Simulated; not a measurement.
# Bi2Se3 (Paraguanajuatite): what the settings do to the optical spectrum

How far do the settings move the optical read-outs of Bi2Se3 (Paraguanajuatite)?

Main program and level: unnamed code; DFT, PBE, plane-wave PAW, default files, scalar-relativistic, independent-particle optical response without local fields.

## 1. Starting point

The structure is trigonal, space group R-3m (No. 166). Conventional cell: a = 4.143 Å, b = 4.143 Å, c = 28.636 Å, α = 90.00°, β = 90.00°, γ = 120.00°. Bi has 6 Se at 2.85 to 3.07 Å nearest. Nearest to Se lie 3 Bi at 2.85 Å. Se has 6 Bi at 3.07 Å nearest. Farther neighbours and most contacts between anions are not listed.

## 2. Spectrum

The spectrum is a sum over vertical transitions between filled and empty bands at the fixed density, so many empty bands are needed.

Contents of input.yaml:

```yaml
crystal:
  lattice:
    - [2.0715, 1.1959810826, 9.5453333333]
    - [-2.0715, 1.1959810826, 9.5453333333]
    - [0.0, -2.3919621653, 9.5453333333]
  atoms:
    - { symbol: Bi, position: [0.5992, 0.5992, 0.5992] }
    - { symbol: Bi, position: [0.4008, 0.4008, 0.4008] }
    - { symbol: Se, position: [0.7883, 0.7883, 0.7883] }
    - { symbol: Se, position: [0.2117, 0.2117, 0.2117] }
    - { symbol: Se, position: [0.0, 0.0, 0.0] }
kpoints:
  mp_grid: { grid: [6, 6, 6] }
scf:
  occupations: { method: gaussian, width: 0.02 }
hamiltonian:
  xc: pbe
  pseudopotentials: { kind: paw }
output:
  optics:
    e_range: [0, 20]
    de: 0.05
    sigma: 0.1
    nscf_kmesh: { grid: [6, 6, 6] }
    bands: { spectra_wanted_up_to: 20 }
```

The run is started by

```bash
$ dft run input.yaml --threads 4 --pin off --max-ram 8192MiB --backend cpu --events-out ev --progress --plain --runs-dir out
```

Numbers of over 12 decimals in the logs are rounded to 6 here.

Log:

```text
[...]
Crystal: 5 atoms, lattice volume = 141.890 Å³
Basis set: ecut = 420 eV, 2743 PW (Γ), FFT grids on a1−a3, a2−a3, a3
Bands: 47, of which v1, the nominal top of the filled ones, is band 39 counted from 1 (38 counted from 0)
[...]
Space group: R-3m (ITA 166), of the structure as read, at distance tolerance 5.2e-5 Å
k-points: 32 of 216
[...]
preconditioner: auto → Resta (q_TF=auto, 2.469 Å⁻¹)  ε∞=4.1  [insulator: Δε(μ)=0.207 eV  Ē_g=9.371 eV  σ=0.020 eV  W_gap=1.00  n_scr=36 (ndim 8)  ℏωp=16.5 eV  f_vac=0.033  D(μ)=0.00/eV (n_scr^D=0)  ε∞_Penn≈4.1]
[...]
SCF 1 converged in 11 iterations: F = -41202.214693 eV  dr2 = 1.94e-12
[...]
SCF converged after 11 iterations
Free energy (F): -41202.214693 eV
[...]
Fermi energy:    9.187604 eV
[...]
(head of the table of spectra)
# eps_inf(xx yy zz) = 24.259127 24.259127 22.564182
# eps_inf_bands = all
# eps_inf_summed_bands(xx yy zz) = 24.207509 24.207509 22.512536
# eps_inf_completed(xx yy zz) = 24.259127 24.259127 22.564182
# k_sum = mesh_cells
# eps2_relative_error = 0.0030
# eps_inf_relative_error = 0.0037
# f_sum_n_eff(xx yy zz) = 46.780581 46.780581 46.757255 of n_electrons = 78.000000
# f_sum_n_eff_momentum_only(xx yy zz) = 32.209258 32.209258 32.227854
# n_bands = 108
# n_bands_set_by = photon_energy
# valid_up_to_ev = 28.973137
# evaluated_top_ev = 78.650000
# all_electron_strengths = true
# band_completion = completed
# lanczos_steps = 7
# wanted_up_to_ev = 20.000000
# change_inside_cells = 0.0014 (estimated)
```

The job ended after 4.3 min (4 threads of Arm Neoverse V1, shared host; peak memory 2 GiB; 17 min of CPU time).

This step gave:

* electronic dielectric constant ε∞, mean over x, y and z (by symmetry where fewer were run): 23.69
* absorption onset, first axis (α over 10⁴ cm⁻¹, or the direct gap if that lies higher): 0.6750 eV
* main peak of Im epsilon, first axis: 2.224 eV
* centre of weight of the strongest loss peak in the window: 17.55 eV
* photocurrent from vertical transitions in a film 500 nm thick on a perfect mirror (two passes), AM1.5G, no front reflection, all carriers collected: 61.35 mA/cm²
* least direct gap on the mesh: 0.2205 eV
* bands summed: 108
* spectra valid up to: 28.97 eV
* program's estimate of the k-sum error in Im epsilon: 0.3 %
* electrons in the f-sum: 46.78

Im ε against photon energy; read off at these points:

```
photon energy (eV)  E ∥ x or y  E ∥ z
              0.00           0      0
              0.50       0.688   1.03
              1.00        3.83   2.29
              1.50        10.9   12.4
              2.00        43.4   18.9
              2.20        53.7   29.4
              2.50        45.4   51.3
              3.00        24.4   34.2
              3.50        13.4   19.4
              4.00        7.41   8.55
              4.50        4.87   4.54
              5.00        3.35   2.77
              5.50        2.96   1.19
              6.00        3.09   1.16
              6.50        2.91   1.21
              7.00        2.50   1.59
              7.50        7.29   4.55
              8.00        4.23   4.52
              8.50        3.13   5.53
              9.00        2.93   3.60
              9.50        2.33   2.58
             10.00        1.91   2.34
             10.50        1.52   1.70
             11.00        1.43   1.60
             11.50        1.49   1.58
             12.00        1.44   1.37
             12.50        1.22   1.14
             13.00       0.914   1.03
             13.50       0.821  0.888
             14.00       0.721  0.731
             14.50       0.733  0.736
             15.00       0.635  0.749
             15.50       0.567  0.610
             16.00       0.496  0.506
             16.50       0.525  0.423
             17.00       0.472  0.336
             17.50       0.282  0.261
             18.00       0.266  0.241
             18.50       0.256  0.234
             19.00       0.235  0.236
             19.50       0.213  0.230
             20.00       0.203  0.198
```

The Im ε (E ∥ x or y) has its highest peak at 2.2 eV. 

## 3. Functional LDA

The cell stays as it is, so only the potential changes with the functional.

This step: DFT, LDA, plane-wave PAW, default files, scalar-relativistic, independent-particle optical response without local fields.

input.yaml, as its differences from that of step 2:

```diff
@@ -16,3 +16,3 @@
 hamiltonian:
-  xc: pbe
+  xc: lda
   pseudopotentials: { kind: paw }
```

Log:

```text
[...]
Crystal: 5 atoms, lattice volume = 141.890 Å³
Basis set: ecut = 420 eV, 2743 PW (Γ), FFT grids on a1−a3, a2−a3, a3
Bands: 47, of which v1, the nominal top of the filled ones, is band 39 counted from 1 (38 counted from 0)
[...]
k-points: 32 of 216
[...]
SCF 1 converged in 11 iterations: F = -40323.294396 eV  dr2 = 8.89e-12
[...]
SCF converged after 11 iterations
Free energy (F): -40323.294396 eV
[...]
Fermi energy:    8.794432 eV
[...]
(head of the table of spectra)
# eps_inf(xx yy zz) = 27.301756 27.301756 26.030073
# eps_inf_bands = all
# eps_inf_summed_bands(xx yy zz) = 27.249909 27.249909 25.978195
# eps_inf_completed(xx yy zz) = 27.301756 27.301756 26.030073
# k_sum = mesh_cells
# eps2_relative_error = 0.0031
# eps_inf_relative_error = 0.0037
# f_sum_n_eff(xx yy zz) = 46.783884 46.783884 46.757191 of n_electrons = 78.000000
# f_sum_n_eff_momentum_only(xx yy zz) = 32.216735 32.216735 32.235132
# n_bands = 108
# n_bands_set_by = photon_energy
# valid_up_to_ev = 28.928818
# evaluated_top_ev = 78.850000
# all_electron_strengths = true
# band_completion = completed
# lanczos_steps = 7
# wanted_up_to_ev = 20.000000
# change_inside_cells = 0.0015 (estimated)
```

Run time: 4.4 min. Hardware: 4 threads; peak memory 2 GiB; 17 min of CPU time.

This step gave:

```
electronic dielectric constant ε∞, mean over x, y and z (by symmetry where fewer were run)                                                          : 26.88
absorption onset, first axis (α over 10⁴ cm⁻¹, or the direct gap if that lies higher)                                                               : 0.5496 eV
main peak of Im epsilon, first axis                                                                                                                 : 2.114 eV
centre of weight of the strongest loss peak in the window                                                                                           : 17.51 eV
photocurrent from vertical transitions in a film 500 nm thick on a perfect mirror (two passes), AM1.5G, no front reflection, all carriers collected : 64.53 mA/cm²
least direct gap on the mesh                                                                                                                        : 0.1009 eV
spectra valid up to                                                                                                                                 : 28.93 eV
program's estimate of the k-sum error in Im epsilon                                                                                                 : 0.31 %
```

The runs together, line E ∥ x or y. Table of Im ε, E ∥ x or y by photon energy; read off at these points:

```
photon energy (eV)  base run  functional LDA
              0.00         0               0
              0.50     0.688            1.66
              1.00      3.83            5.08
              1.50      10.9            17.3
              2.00      43.4            54.0
              2.10      50.4            55.9
              2.20      53.7            54.9
              2.50      45.4            40.2
              3.00      24.4            23.7
              3.50      13.4            12.0
              4.00      7.41            6.72
              4.50      4.87            4.67
              5.00      3.35            3.09
              5.50      2.96            2.97
              6.00      3.09            2.86
              6.50      2.91            2.99
              7.00      2.50            2.55
              7.50      7.29            7.24
              8.00      4.23            3.91
              8.50      3.13            3.03
              9.00      2.93            2.78
              9.50      2.33            2.28
             10.00      1.91            1.88
             10.50      1.52            1.46
             11.00      1.43            1.40
             11.50      1.49            1.44
             12.00      1.44            1.41
             12.50      1.22            1.19
             13.00     0.914           0.897
             13.50     0.821           0.806
             14.00     0.721           0.715
             14.50     0.733           0.729
             15.00     0.635           0.634
             15.50     0.567           0.578
             16.00     0.496           0.505
             16.50     0.525           0.541
             17.00     0.472           0.470
             17.50     0.282           0.277
             18.00     0.266           0.258
             18.50     0.256           0.252
             19.00     0.235           0.240
             19.50     0.213           0.217
             20.00     0.203           0.204
```

ε∞ goes from 23.7 to 26.9, the least direct gap goes from 0.221 to 0.101 eV, the onset goes from 0.675 to 0.550 eV and the main peak goes from 2.22 to 2.11 eV, at about the same cost.

## 4. Functional r2SCAN

The geometry of step 2 again, with the functional and the cutoff changed.

One rung up from the GGA: a meta-GGA.

This step: DFT, r2SCAN, plane-wave PAW, default files, scalar-relativistic, independent-particle optical response without local fields.

input.yaml, as its differences from that of step 3:

```diff
@@ -16,3 +16,3 @@
 hamiltonian:
-  xc: lda
+  xc: r2scan
   pseudopotentials: { kind: paw }
```

Total energies of two functionals don't compare. The cutoff isn't typed and follows the default for these files.

Log:

```text
[...]
Crystal: 5 atoms, lattice volume = 141.890 Å³
Basis set: ecut = 500 eV, 3587 PW (Γ), FFT grids on a1−a3, a2−a3, a3, exchange–correlation on 128×128×288 points (64 copies of the dense FFT grid, shifted against one another)
Bands: 47, of which v1, the nominal top of the filled ones, is band 39 counted from 1 (38 counted from 0)
[...]
k-points: 32 of 216
[...]
SCF 1 converged in 11 iterations: F = -41258.597375 eV  dr2 = 2.61e-12
[...]
SCF converged after 11 iterations
Free energy (F): -41258.597375 eV
[...]
Fermi energy:    9.161697 eV
[...]
(head of the table of spectra)
# eps_inf(xx yy zz) = 19.591084 19.591084 18.120380
# eps_inf_bands = all
# eps_inf_summed_bands(xx yy zz) = 19.542080 19.542080 18.071353
# eps_inf_completed(xx yy zz) = 19.591084 19.591084 18.120380
# k_sum = mesh_cells
# eps2_relative_error = 0.0027
# eps_inf_relative_error = 0.0037
# f_sum_n_eff(xx yy zz) = 49.153432 49.153432 49.126964 of n_electrons = 78.000000
# f_sum_n_eff_momentum_only(xx yy zz) = 30.717003 30.717003 30.734854
# n_bands = 108
# n_bands_set_by = photon_energy
# valid_up_to_ev = 30.367129
# evaluated_top_ev = 81.050000
# all_electron_strengths = true
# band_completion = completed
# lanczos_steps = 7
# wanted_up_to_ev = 20.000000
# change_inside_cells = 0.0013 (estimated)
```

Wall time 5.1 min (4 threads); peak memory 2.4 GiB.

Numbers from this step:

| Property | Result |
| --- | --- |
| electronic dielectric constant ε∞, mean over x, y and z (by symmetry where fewer were run) | 19.10 |
| absorption onset, first axis (α over 10⁴ cm⁻¹, or the direct gap if that lies higher) | 0.9634 eV |
| main peak of Im epsilon, first axis | 2.547 eV |
| photocurrent from vertical transitions in a film 500 nm thick on a perfect mirror (two passes), AM1.5G, no front reflection, all carriers collected | 51.41 mA/cm² |
| least direct gap on the mesh | 0.4898 eV |
| spectra valid up to | 30.37 eV |
| program's estimate of the k-sum error in Im epsilon | 0.27 % |
| electrons in the f-sum | 49.15 |

The Im ε, E ∥ x or y has structure finer than the step of the table below, so its rows give means over 1 eV, whole bins alone (the curve runs from 0 to 20 eV). Peaks (eV: height): base run 2.2: 53.7; functional r2SCAN 2.5: 47.4.

The runs together, line E ∥ x or y. The Im ε, E ∥ x or y by photon energy; means over each step:

```
photon energy (eV)  base run  functional r2SCAN
                 1      3.79               1.36
                 2      37.9               21.7
                 3      25.6               33.0
                 4      7.86               10.8
                 5      3.61               4.33
                 6      2.89               2.82
                 7      3.38               2.61
                 8      4.73               4.47
                 9      2.80               3.19
                10      1.92               2.32
                11      1.47               1.64
                12      1.40               1.49
                13     0.965               1.26
                14     0.752              0.846
                15     0.649              0.722
                16     0.503              0.583
                17     0.447              0.504
                18     0.268              0.384
                19     0.238              0.272
```

ε∞ goes from 23.7 to 19.1, the least direct gap goes from 0.221 to 0.490 eV, the onset goes from 0.675 to 0.963 eV and the main peak goes from 2.22 to 2.55 eV, at about the same cost.

(Part 1 of 2 ends here.)

[Logs are printed without paths, hosts, clocks, repeated set-up lines and the standing remarks that a program may print on its own settings, such as how far it seeks lower states.]

[Hosts, paths, dates, database ids (printed as entryN), source tags and the programs' standing remarks are cut or masked in the printed files.]
